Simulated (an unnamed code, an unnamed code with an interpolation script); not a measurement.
## G0W0 band structure of Bi2Te2Pb2S3 (P-3m1)

G0W0 gives levels on a mesh alone; what do the bands of Bi2Te2Pb2S3 (P-3m1) look like between the points?

Method: LDA, Wannier functions and G0W0, plane waves, PAW, in the unnamed code.

## Step 1: Set-up

It takes space group P-3m1 (No. 164, trigonal). The conventional cell has a = 4.258 Å, b = 4.258 Å, c = 16.943 Å, α = 90.00°, β = 90.00°, γ = 120.00°. Nearest to Bi lie 3 S at 3.02 Å and 3 Te at 3.04 Å. Nearest to Te lie 3 Bi at 3.04 Å. Nearest to Pb lie 6 S at 2.99 to 3.00 Å. Nearest to S lie 3 Pb at 2.99 Å and 3 Bi at 3.02 Å. Nearest to S lie 6 Pb at 3.00 Å. Farther neighbours and most contacts between anions are not listed.

As a file:

```cif
data_structure
_symmetry_space_group_name_H-M 'P 1'
_symmetry_Int_Tables_number 1
_cell_length_a 4.2579
_cell_length_b 4.2579
_cell_length_c 16.9431
_cell_angle_alpha 90.000
_cell_angle_beta 90.000
_cell_angle_gamma 120.000
_cell_volume 266.02
loop_
_atom_site_label
_atom_site_type_symbol
_atom_site_fract_x
_atom_site_fract_y
_atom_site_fract_z
_atom_site_occupancy
Bi1 Bi 0.00000 0.00000 0.19477 1
Bi2 Bi 0.00000 0.00000 0.80523 1
Te3 Te 0.33333 0.66667 0.91060 1
Te4 Te 0.66667 0.33333 0.08940 1
Pb5 Pb 0.33333 0.66667 0.60123 1
Pb6 Pb 0.66667 0.33333 0.39877 1
S7 S 0.33333 0.66667 0.29817 1
S8 S 0.66667 0.33333 0.70183 1
S9 S 0.00000 0.00000 0.50000 1
```

The cell and positions come from the Crystallography Open Database and are kept as given unless a step says otherwise. Spin-orbit coupling is left out unless a step names it.

## Step 2: LDA bands

The cheap functional maps the bands first; the places of the edges decide which points the dearer methods must see.

This step: DFT, LDA, plane waves, PAW; PAW set soft_1.

File input.yaml:

```yaml
crystal:
  lattice:
    - [4.25788, 0.0, 0.0]
    - [-2.12894, 3.6874322463, 0.0]
    - [0.0, 0.0, 16.9431]
  atoms:
    - { symbol: Bi, position: [0.0, 0.0, 0.19477] }
    - { symbol: Bi, position: [0.0, 0.0, 0.80523] }
    - { symbol: Te, position: [0.3333333333, 0.6666666667, 0.9106] }
    - { symbol: Te, position: [0.6666666667, 0.3333333333, 0.0894] }
    - { symbol: Pb, position: [0.3333333333, 0.6666666667, 0.60123] }
    - { symbol: Pb, position: [0.6666666667, 0.3333333333, 0.39877] }
    - { symbol: S, position: [0.3333333333, 0.6666666667, 0.29817] }
    - { symbol: S, position: [0.6666666667, 0.3333333333, 0.70183] }
    - { symbol: S, position: [0.0, 0.0, 0.5] }
kpoints:
  mp_grid: { grid: [6, 6, 2] }
  band_path:
    path:
      - [[0.0, 0.0, 0.0], [0.5, 0.0, 0.0], [0.33333333, 0.33333333, 0.0], [0.0, 0.0, 0.0], [0.0, 0.0, 0.5], [0.5, 0.0, 0.5], [0.33333333, 0.33333333, 0.5], [0.0, 0.0, 0.5]]
      - [[0.5, 0.0, 0.5], [0.5, 0.0, 0.0]]
      - [[0.33333333, 0.33333333, 0.5], [0.33333333, 0.33333333, 0.0]]
    npoints: 10
hamiltonian:
  xc: lda
  pseudopotentials: { kind: paw, paw: { folder: soft_1 }, xc_functional: pbe }
scf:
  occupations: { method: fermi_dirac, width: 0.02 }
  n_extra_bands: 141
output:
  eigenvalues: true
  forces: true
  stress: true
  fatbands: true
  write_density: true
  write_potential: true
  elf: true
  volumetric_format: npy
```

On the command line:

```bash
dft run input.yaml --threads 2 --pin off --max-ram 92160MiB --backend cuda --events-out ev --progress --plain --runs-dir out --devices 1 --max-vram 13GiB
```

Numbers of over 12 decimals in the logs are rounded to 6 here.

Log:

```text
scf.n_extra_bands = 141 over 54 filled bands (N_el = 108.0): the run solves 195 bands
GPUs: using 1 of 1 available (devices: 1).
Engine: dft, x86_64-unknown-linux-gnu
Pseudopotentials: kind: paw
Pseudopotential: Bi, paw, valence charge 15, recommended cutoff 420 eV (normal), soft_1/Bi.paw
Pseudopotential: Te, paw, valence charge 16, recommended cutoff 420 eV (normal), soft_1/Te.paw
Pseudopotential: Pb, paw, valence charge 14, recommended cutoff 420 eV (normal), soft_1/Pb.paw
Pseudopotential: S, paw, valence charge 6, recommended cutoff 420 eV (normal), soft_1/S.paw
Functional definition: SPW92
  exchange = slater_x
  correlation = pw_c
device memory: the entry about to start is reckoned to put 5.2 GiB on a device that reports 16.0 GiB free (of which the cap on the GPU budget leaves the run 13.0 GiB)
GPU FFT provider: cuFFT
GPU libraries: cuBLAS 13.8.2, cuFFT 12.4.0, cuSOLVER 12.3.4
Crystal: 9 atoms, lattice volume = 266.018 Å³
Basis set: ecut = 420 eV, 5175 PW (Γ)
Bands: 195, of which v1, the nominal top of the filled ones, is band 54 counted from 1 (53 counted from 0)
Symmetry: 12 space group operations
Space group: P-3m1 (ITA 164), of the structure as read, at distance tolerance 6.4e-5 Å
k-points: 14 of 72
Non-local potential: Bi, projectors of the file, l = 0: 2, l = 1: 2, l = 2: 2, l = 3: 1
Non-local potential: Te, projectors of the file, l = 0: 2, l = 1: 2, l = 2: 2, l = 3: 1
Non-local potential: Pb, projectors of the file, l = 0: 2, l = 1: 2, l = 2: 2, l = 3: 1
Non-local potential: S, projectors of the file, l = 0: 2, l = 1: 2, l = 2: 1
PAW form: soft (Blöchl's): semilocal exchange-correlation on the pseudo side does not see the compensation charge
PAW frozen core: Bi, regenerated for the run's functional, and the local potential with it (the file was generated under x = pbe(κ = 0.804, μ = 0.219515), c = pbe(β = 0.066725))
PAW frozen core: Te, regenerated for the run's functional, and the local potential with it (the file was generated under x = pbe(κ = 0.804, μ = 0.219515), c = pbe(β = 0.066725))
PAW frozen core: Pb, regenerated for the run's functional, and the local potential with it (the file was generated under x = pbe(κ = 0.804, μ = 0.219515), c = pbe(β = 0.066725))
PAW frozen core: S, regenerated for the run's functional, and the local potential with it (the file was generated under x = pbe(κ = 0.804, μ = 0.219515), c = pbe(β = 0.066725))
PAW one-centre angular grid: Bi, 590 points (default); XC on 64 Gauss nodes
PAW one-centre angular grid: Te, 590 points (default); XC on 64 Gauss nodes
PAW one-centre angular grid: Pb, 590 points (default); XC on 64 Gauss nodes
PAW one-centre angular grid: S, 110 points (default); XC on 64 Gauss nodes
Initial density: superposition of atomic densities (chi_scale 0.1, normalization cell, long waves of neutral atoms (reshape's long-wave potential 3.62 eV rms, cloud 2.94 Å wide))
Initial wavefunctions: pseudopotential atomic-orbital guess
GPU buffer pool allocated for 108000 grid points (all kernels)
GPU transforms: local potential and band sums: pruned to the plane-wave sphere, on 30×30×120
Functional: x = slater, c = lda
SCF iter   1: F=—  HF=-63651.554614 eV  |F-HF|=—  |Δ(HF+E_count)|=         —  Δρ=2.29e-2  dr2=5.17e0  ethr=3.10e-3  ⟨swp⟩=6.0  Hψ=13990  notcnv=0  defer=1635
preconditioner: auto → Resta (q_TF=auto, 2.348 Å⁻¹)  ε∞=1.5  [insulator: Δε(μ)=0.605 eV  Ē_g=26.646 eV  σ=0.020 eV  W_gap=1.00  n_scr=66 (ndim 8)  ℏωp=18.8 eV  f_vac=0.003  D(μ)=0.00/eV (n_scr^D=0)  ε∞_Penn≈1.5]
SCF iter   2: F=—  HF=-63650.673123 eV  |F-HF|=—  |Δ(HF+E_count)|=   8.81e-1  Δρ=1.12e-2  dr2=6.87e-1  ethr=3.10e-3  ⟨swp⟩=1.0  Hψ=3150  notcnv=0  defer=1713
SCF iter   3: F=—  HF=-63650.524162 eV  |F-HF|=—  |Δ(HF+E_count)|=   1.49e-1  Δρ=5.30e-3  dr2=1.76e-1  ethr=6.36e-4  ⟨swp⟩=1.4  Hψ=3162  notcnv=0  defer=1874
SCF iter   4: F=—  HF=-63650.485798 eV  |F-HF|=—  |Δ(HF+E_count)|=   3.84e-2  Δρ=8.37e-4  dr2=7.68e-3  ethr=1.63e-4  ⟨swp⟩=2.0  Hψ=1171  notcnv=0  defer=1874
SCF iter   5: F=—  HF=-63650.484961 eV  |F-HF|=—  |Δ(HF+E_count)|=   8.38e-4  Δρ=2.78e-4  dr2=4.62e-4  ethr=7.11e-6  ⟨swp⟩=1.7  Hψ=2050  notcnv=0  defer=1874
SCF iter   6: F=—  HF=-63650.484922 eV  |F-HF|=—  |Δ(HF+E_count)|=   3.91e-5  Δρ=1.03e-4  dr2=3.38e-5  ethr=4.27e-7  ⟨swp⟩=2.1  Hψ=1460  notcnv=0  defer=1874
SCF iter   7: F=—  HF=-63650.485049 eV  |F-HF|=—  |Δ(HF+E_count)|=   1.28e-4  Δρ=3.03e-5  dr2=5.24e-6  ethr=3.13e-8  ⟨swp⟩=2.1  Hψ=2026  notcnv=0  defer=1874
SCF iter   8: F=—  HF=-63650.485049 eV  |F-HF|=—  |Δ(HF+E_count)|=   3.84e-8  Δρ=6.52e-6  dr2=1.62e-7  ethr=4.85e-9  ⟨swp⟩=2.3  Hψ=1301  notcnv=0  defer=1874
SCF iter   9: F=-63650.485049 eV  HF=-63650.485049 eV  |F-HF|=9.48e-9  |Δ(HF+E_count)|=   1.26e-8  Δρ=1.61e-6  dr2=1.61e-8  ethr=9.26e-11  ⟨swp⟩=25.6  Hψ=35648  notcnv=0
SCF 1 converged in 9 iterations: F = -63650.485049 eV  dr2 = 1.61e-8
[...]
device memory: the entry about to start is reckoned to put 4.8 GiB on a device that reports 23.6 GiB free (of which the cap on the GPU budget leaves the run 13.0 GiB)
NSCF: frozen V_eff on 93 k-points
SCF converged after 9 iterations
Free energy (F): -63650.485049 eV
Harris-Foulkes:  -63650.485049 eV  (|F-HF|=9.48e-9)
Internal energy: -63650.485040 eV  (E = F + TS)
E sigma→0 (E₀):  -63650.485045 eV
Entropy (-TS):   -0.000009 eV (-0.001 meV/atom)
Fermi energy:    8.156392 eV
--- Per-component energies (eV) ---
  E_band       = -909.650892
  E_kinetic    = 1748.955488
  E_local      = -9014.054186  (includes V_loc(G=0)·N_el)
  E_nonlocal   = 1693.846938
  E_hartree    = 3803.969373
  E_xc         = -1219.740119
  E_vxc        = -995.215048  (∫ρ·V_xc dr)
  E_paw        = -51641.944501  (= ΣΔE_a)
  E_vpaw       = -1951.118723  (= ΣTr[D̂ρ^β])
  E_aug_tail   = 0.000555  (compensation charges beyond the density's cutoff)
  E_ewald      = -9023.170577
  E_core_change = 1.651987  (= ΣΔE_core)
  E_smearing   = -0.000009  (= −TS)
  E_closure    = 0.000000  (closes the sum)
  Σ components = -63650.485049   (vs F -63650.485049, Δ=0.00e0)
--- Forces (eV/Å), atoms counted from 1 ---
  atom   1  Bi    -0.00000000     0.00000000    -0.01345547
  atom   2  Bi    -0.00000000    -0.00000000     0.01345547
  atom   3  Te    -0.00000000    -0.00000000    -0.19362128
  atom   4  Te     0.00000000     0.00000000     0.19362128
  atom   5  Pb     0.00000000     0.00000000     0.02176471
  atom   6  Pb    -0.00000000    -0.00000000    -0.02176471
  atom   7  S      0.00000000     0.00000000     0.05720443
  atom   8  S      0.00000000    -0.00000000    -0.05720443
  atom   9  S      0.00000000     0.00000000     0.00000000
  max |Σ_I F_I| component: 8.67e-18 eV/Å
--- Stress (GPa, compression-positive) ---
       -3.148205       0.000000       0.000000
        0.000000      -3.148205       0.000000
        0.000000       0.000000      -3.117450
  P = ⅓ Tr σ = -3.1380 GPa (-31.380 kbar)
--- Band table (eV; the first three rows and the last of 14) ---
  k-point 0: bands = [... 50 lower, 7.1525, 7.2269, 7.2269, 8.0180, 8.2947, 9.2571, 9.4426, 9.4426, ... 137 higher]
  k-point 1: bands = [... 50 lower, 7.2125, 7.2125, 7.4258, 7.6643, 8.7175, 8.9622, 9.5859, 9.5859, ... 137 higher]
  k-point 2: bands = [... 50 lower, 7.0347, 7.1168, 7.1464, 7.6905, 9.0725, 9.4874, 9.8543, 10.0608, ... 137 higher]
  k-point 13: bands = [... 50 lower, 6.7514, 6.7755, 6.8886, 6.8886, 9.9338, 9.9338, 10.3039, 10.6588, ... 137 higher]
```

It took 66 s on 1 × NVIDIA H100 80GB HBM3 (shared by 6 runs) with 2 threads of AMD EPYC 7R13 (Zen 3), shared host; peak memory 1.3 GiB; 2 min of CPU time.

The column dr2 measures how far the density is from self-consistency, as an energy; F and HF (Harris–Foulkes) agree once it is small.

Numbers from this step:

* pressure: -3.138 GPa
* filled bands: 54
* gap: 0.2767 eV
* valence top at: Γ
* conduction bottom at: Γ
* least direct gap: 0.2767 eV

The gap is direct, at Γ.

Electrostatic potential energy in the ac plane at fractional y = 0.333, with atoms of Te and Pb and S within 0.2 Å of it. With pseudopotentials it is smooth inside the atoms' cores, unlike the true potential.

Ten even steps from '0' (-31 eV) to '9' (13 eV), each cell a mean:
```
99999999999999
98889999999999
98888999999999
98888999999999
88788999999999
98889999878899
99999983100279
99999983000279
98889998877899
88888999999999
99889999999999
99999999999999
99999998877899
99999862000158
99999840000037
99999985323478
99999999999999
99999999999999
88888999999999
88788999999999
99999985433578
99999841698237
99999863344258
99999998878899
```
Columns run along a (4.3 Å; values clipped at the 3rd and 97th percentile), rows up along c (16.9 Å). Atoms in or near the plane, at fractional coordinates: Te at (0.67, 0.09), Pb at (0.67, 0.40), S at (0.67, 0.70).

ELF in the ac plane at fractional y = 0.333, with atoms of Te and Pb and S within 0.2 Å of it. It is the smooth field of the valence electrons, not physical close to the nuclei.

Values, 24 rows by 14 columns, each cell a mean:
```
0.29 0.41 0.48 0.44 0.33 0.19 0.11 0.09 0.13 0.16 0.14 0.10 0.09 0.15
0.61 0.66 0.67 0.66 0.62 0.48 0.29 0.11 0.04 0.03 0.03 0.07 0.22 0.42
0.58 0.63 0.65 0.64 0.60 0.48 0.32 0.13 0.06 0.03 0.04 0.10 0.25 0.43
0.39 0.45 0.47 0.46 0.41 0.30 0.19 0.08 0.04 0.03 0.03 0.07 0.15 0.26
0.29 0.34 0.37 0.36 0.31 0.21 0.13 0.11 0.14 0.17 0.15 0.12 0.12 0.18
0.21 0.25 0.28 0.26 0.21 0.23 0.37 0.59 0.70 0.74 0.72 0.63 0.44 0.27
0.30 0.13 0.09 0.11 0.23 0.54 0.77 0.81 0.57 0.35 0.47 0.77 0.81 0.64
0.30 0.12 0.08 0.10 0.23 0.55 0.78 0.81 0.55 0.32 0.45 0.76 0.82 0.66
0.18 0.21 0.24 0.22 0.19 0.23 0.40 0.63 0.73 0.77 0.75 0.67 0.47 0.27
0.22 0.27 0.30 0.29 0.24 0.17 0.11 0.12 0.17 0.21 0.19 0.13 0.10 0.14
0.20 0.25 0.26 0.25 0.22 0.15 0.09 0.04 0.03 0.02 0.02 0.04 0.08 0.13
0.45 0.54 0.59 0.56 0.48 0.32 0.17 0.07 0.05 0.05 0.05 0.07 0.14 0.27
0.39 0.54 0.61 0.58 0.44 0.25 0.18 0.22 0.28 0.31 0.29 0.24 0.19 0.22
0.17 0.17 0.20 0.18 0.16 0.23 0.35 0.42 0.32 0.24 0.29 0.40 0.39 0.27
0.17 0.09 0.07 0.08 0.14 0.29 0.43 0.36 0.13 0.04 0.08 0.29 0.44 0.34
0.22 0.32 0.39 0.35 0.25 0.21 0.27 0.38 0.40 0.39 0.40 0.39 0.30 0.21
0.46 0.59 0.65 0.62 0.51 0.31 0.18 0.13 0.15 0.17 0.16 0.13 0.14 0.24
0.31 0.39 0.43 0.41 0.34 0.23 0.13 0.06 0.03 0.02 0.03 0.04 0.10 0.19
0.23 0.27 0.29 0.28 0.24 0.18 0.12 0.08 0.07 0.07 0.07 0.08 0.11 0.16
0.29 0.31 0.33 0.32 0.29 0.28 0.31 0.37 0.40 0.42 0.41 0.38 0.33 0.29
0.39 0.26 0.22 0.24 0.34 0.51 0.58 0.51 0.42 0.36 0.39 0.48 0.57 0.55
0.53 0.27 0.12 0.20 0.46 0.62 0.53 0.30 0.11 0.05 0.07 0.24 0.48 0.61
0.46 0.18 0.06 0.12 0.37 0.62 0.62 0.49 0.33 0.25 0.29 0.44 0.59 0.64
0.13 0.07 0.06 0.07 0.11 0.25 0.44 0.59 0.65 0.66 0.65 0.62 0.49 0.31
```
Columns run along a (4.3 Å), rows up along c (16.9 Å). Atoms in or near the plane, at fractional coordinates: Te at (0.67, 0.09), Pb at (0.67, 0.40), S at (0.67, 0.70).

## Step 3: Wannier functions (Bi:6p Pb:6p S:3p Te:5p) on 12×12×4

Localised functions give a small Hamiltonian that interpolates between mesh points at no cost.

This step: maximally localised Wannier functions, LDA, plane waves, PAW; PAW set soft_1.

input.yaml, the sections that differ from step 2:

```yaml
kpoints:
  mp_grid: { grid: [6, 6, 2] }
scf:
  occupations: { method: fixed }
  n_extra_bands: 141
output:
  wannier:
    kmesh: [12, 12, 4]
    projections:
      - { species: Bi, l: p, shell: 6 }
      - { species: Pb, l: p, shell: 6 }
      - { species: S, l: p, shell: 3 }
      - { species: Te, l: p, shell: 5 }
    minimise: true
    write_hr: true
    seedname: w
    conv_tol: 1.0e-06
    max_iter: 20000
    stability_check: false
    disentanglement:
      window: [2.81, 14.29]
      frozen_window: [2.81, 11.29]
      conv_tol: 1.0e-08
# crystal, hamiltonian: as in step 2
```

Log:

```text
[...]
GPUs: using 1 of 1 available (devices: 1).
[...]
GPU FFT provider: cuFFT
GPU libraries: cuBLAS 13.8.2, cuFFT 12.4.0, cuSOLVER 12.3.4
Crystal: 9 atoms, lattice volume = 266.018 Å³
Basis set: ecut = 420 eV, 5175 PW (Γ)
Bands: 195, of which v1, the nominal top of the filled ones, is band 54 counted from 1 (53 counted from 0)
Symmetry: 12 space group operations
[...]
k-points: 14 of 72
[...]
GPU buffer pool allocated for 108000 grid points (all kernels)
[...]
SCF iter   1: F=—  HF=-63651.555020 eV  |F-HF|=—  |Δ(HF+E_count)|=         —  Δρ=2.29e-2  dr2=5.17e0  ethr=3.10e-3  ⟨swp⟩=5.0  Hψ=9347  notcnv=0  defer=1941
[...]
SCF iter  11: F=-63650.485048 eV  HF=-63650.485048 eV  |F-HF|=4.82e-9  |Δ(HF+E_count)|=   4.15e-8  Δρ=1.96e-6  dr2=1.35e-8  ethr=9.26e-11  ⟨swp⟩=18.2  Hψ=30836  notcnv=0
SCF 1 converged in 11 iterations: F = -63650.485048 eV  dr2 = 1.35e-8
[...]
NSCF: frozen V_eff on 14 k-points
the band table was solved once the SCF had ended and its energy, with any forces and stress, was formed, with the checks that follow a solve (11854 applications of the Hamiltonian). They found nothing against the state; the energy, forces and stress were not computed again (output.eigenvalues in the input reference)
[...]
the Wannier pass solved 72 of the 576 points of its mesh, and has the states at the others by symmetry: states obtained by the crystal's operations at points that were solved too leave a residual of 5.57e-13 eV (read by the count's bands and the next), within 1.11e-5 eV
SCF converged after 11 iterations
Free energy (F): -63650.485048 eV
[...]
Internal energy: -63650.485048 eV  (E = F + TS)
E sigma→0 (E₀):  -63650.485048 eV
Fermi energy:    8.018038 eV
[...]
--- Band table (eV; the first three rows and the last of 14) ---
  k-point 0: bands = [... 50 lower, 7.1525, 7.2269, 7.2269, 8.0180, 8.2947, 9.2571, 9.4426, 9.4426, ... 137 higher]
  k-point 1: bands = [... 50 lower, 7.2126, 7.2126, 7.4258, 7.6643, 8.7175, 8.9622, 9.5859, 9.5859, ... 137 higher]
  k-point 2: bands = [... 50 lower, 7.0347, 7.1168, 7.1464, 7.6905, 9.0724, 9.4874, 9.8543, 10.0608, ... 137 higher]
  k-point 13: bands = [... 50 lower, 6.7514, 6.7755, 6.8886, 6.8886, 9.9338, 9.9338, 10.3039, 10.6588, ... 137 higher]
Wannier search: line search 1 of at most 20000: gauge-dependent spread (as the search counts it) 2.4793220 Å², largest recent change 1.4e-1 Å² against conv_tol 1.0e-6 Å², 0 stops escaped
[...]
WARN: <dir> 1708 periodic images of 1632 elements of H(R) lie 4.88e-4 to 1.95e-3 Å beyond their element's nearest image, near the 9.77e-4 Å window within which an element is shared among its images; whether they share it moves the interpolated H(k) by 1.2e-3 eV (Frobenius norm, root mean square over the Brillouin zone); at the model's own mesh points H(k) does not change
```

Run time: 3.2 min. Hardware: 1 × NVIDIA H100 80GB HBM3 (shared by 6 runs) with 2 threads; peak memory 3.8 GiB; 4.6 min of CPU time.

This step gave:

```yaml
gauge_invariant_spread: 83.17 Å²
diagonal_spread: 0.1130 Å²
off_diagonal_spread: 1.914 Å²
total_spread: 85.20 Å²
least_projectability: 0.4523
localisation_steps: 3908
disentanglement_steps: 87
r_m_s_interpolation_error: 4.03e-4 eV
r_m_s_error_near_the_gap: 5.09e-4 eV
```

Near the gap the model misses directly solved bands by 0.5 meV r.m.s. and by 5 meV at most in the window tested. This tests the starting bands, not the corrections carried with them.

Wannier functions, by row:

```tsv
function	x (Å)	y (Å)	z (Å)	spread (Å²)	nearest atom	distance (Å)
1	0	0	3.293	3.754	Bi1	0.007
2	0	0.02	3.239	3.669	Bi1	0.064
3	0	-0.021	3.239	3.669	Bi1	0.064
4	0	0	13.65	3.754	Bi2	0.007
5	0	-0.02	13.7	3.669	Bi2	0.064
6	0	0.021	13.7	3.669	Bi2	0.064
7	0	2.458	10.23	4.247	Pb5	0.04
8	0	2.468	10.2	4.275	Pb5	0.018
9	0	2.449	10.2	4.277	Pb5	0.018
10	2.129	1.229	6.716	4.247	Pb6	0.04
11	2.129	1.22	6.741	4.275	Pb6	0.018
12	2.129	1.239	6.741	4.277	Pb6	0.018
13	0	2.458	5.066	2.205	S7	0.014
14	0	2.453	5.052	2.164	S7	0.006
15	0	2.464	5.052	2.164	S7	0.006
16	2.129	1.23	11.88	2.205	S8	0.014
17	2.129	1.235	11.89	2.164	S8	0.006
18	2.129	1.223	11.89	2.164	S8	0.006
19	0	0	8.472	2.297	S9	0
20	0	0	8.472	2.311	S9	0
21	0	0	8.472	2.311	S9	0
22	0	2.37	15.48	3.01	Te3	0.104
23	0	2.395	15.46	2.819	Te3	0.071
24	0	2.61	15.47	2.886	Te3	0.158
25	2.129	1.318	1.46	3.01	Te4	0.104
26	2.129	1.292	1.481	2.819	Te4	0.071
27	2.129	1.077	1.472	2.886	Te4	0.158
```

Frozen up to 3.28 eV; above it the model need not follow the bands. The electronic bands at the labelled points (eV, zero at the valence-band top):

```tsv
point	band 51	band 52	band 53	band 54	band 55	band 56	band 57	band 58
Γ	-0.87	-0.79	-0.79	0.00	0.28	1.24	1.42	1.42
halfway	-1.34	-1.04	-0.72	-0.38	1.03	1.61	1.94	2.22
M	-1.44	-1.40	-1.17	-0.63	1.05	1.62	1.80	2.20
halfway	-1.37	-1.33	-0.99	-0.59	1.15	1.86	2.12	2.38
K	-1.80	-0.78	-0.76	-0.76	1.60	1.60	1.94	3.18
halfway	-1.22	-1.06	-0.61	-0.54	1.40	1.56	1.94	2.33
Γ	-0.87	-0.79	-0.79	0.00	0.28	1.24	1.42	1.42
halfway	-0.80	-0.80	-0.74	-0.18	0.48	1.12	1.47	1.47
A	-0.81	-0.81	-0.59	-0.35	0.70	0.94	1.57	1.57
halfway	-1.25	-1.05	-0.93	-0.57	1.27	1.57	2.11	2.23
L	-1.69	-1.45	-1.18	-0.46	0.76	1.85	1.96	2.25
halfway	-1.79	-1.28	-0.74	-0.70	1.49	1.66	2.06	2.35
H	-1.27	-1.24	-1.13	-1.13	1.92	1.92	2.29	2.64
halfway	-1.07	-0.98	-0.90	-0.70	1.76	1.77	1.84	1.89
A	-0.81	-0.81	-0.59	-0.35	0.70	0.94	1.57	1.57
jump to L	-1.69	-1.45	-1.18	-0.46	0.76	1.85	1.96	2.25
halfway	-1.61	-1.25	-1.17	-0.59	0.93	1.65	1.95	2.11
M	-1.44	-1.40	-1.17	-0.63	1.05	1.62	1.80	2.20
jump to H	-1.27	-1.24	-1.13	-1.13	1.92	1.92	2.29	2.64
halfway	-1.62	-0.92	-0.91	-0.91	1.74	1.74	2.07	2.92
K	-1.80	-0.78	-0.76	-0.76	1.60	1.60	1.94	3.18
```

The same for Kohn-Sham, solved directly:

```tsv
point	band 51	band 52	band 53	band 54	band 55	band 56	band 57	band 58
Γ	-0.87	-0.79	-0.79	0.00	0.28	1.24	1.42	1.42
M	-1.44	-1.40	-1.17	-0.63	1.05	1.62	1.80	2.20
K	-1.80	-0.78	-0.76	-0.76	1.60	1.60	1.94	3.18
Γ	-0.87	-0.79	-0.79	0.00	0.28	1.24	1.42	1.42
A	-0.81	-0.81	-0.59	-0.35	0.70	0.94	1.57	1.57
L	-1.69	-1.45	-1.18	-0.46	0.76	1.85	1.96	2.25
H	-1.27	-1.24	-1.13	-1.13	1.92	1.92	2.29	2.64
A	-0.81	-0.81	-0.59	-0.35	0.70	0.94	1.57	1.57
L	-1.69	-1.45	-1.18	-0.46	0.76	1.85	1.96	2.25
M	-1.44	-1.40	-1.17	-0.63	1.05	1.62	1.80	2.20
H	-1.27	-1.24	-1.13	-1.13	1.92	1.92	2.29	2.64
K	-1.80	-0.78	-0.76	-0.76	1.60	1.60	1.94	3.18
```

[end of part 1 of 2]

[Paths, hosts, dates, memory and timing lines, banners, echoed tables and standing remarks are left out of the program output.]

[Logs are printed without paths, hosts, clocks, repeated set-up lines and the standing remarks that a program may print on its own settings, such as how far it seeks lower states.]

[Runs of the session that timed out or met a known fault of the program may be left out.]

[Hosts, paths, dates, database ids (printed as entryN), source tags and the programs' standing remarks are cut or masked in the printed files.]
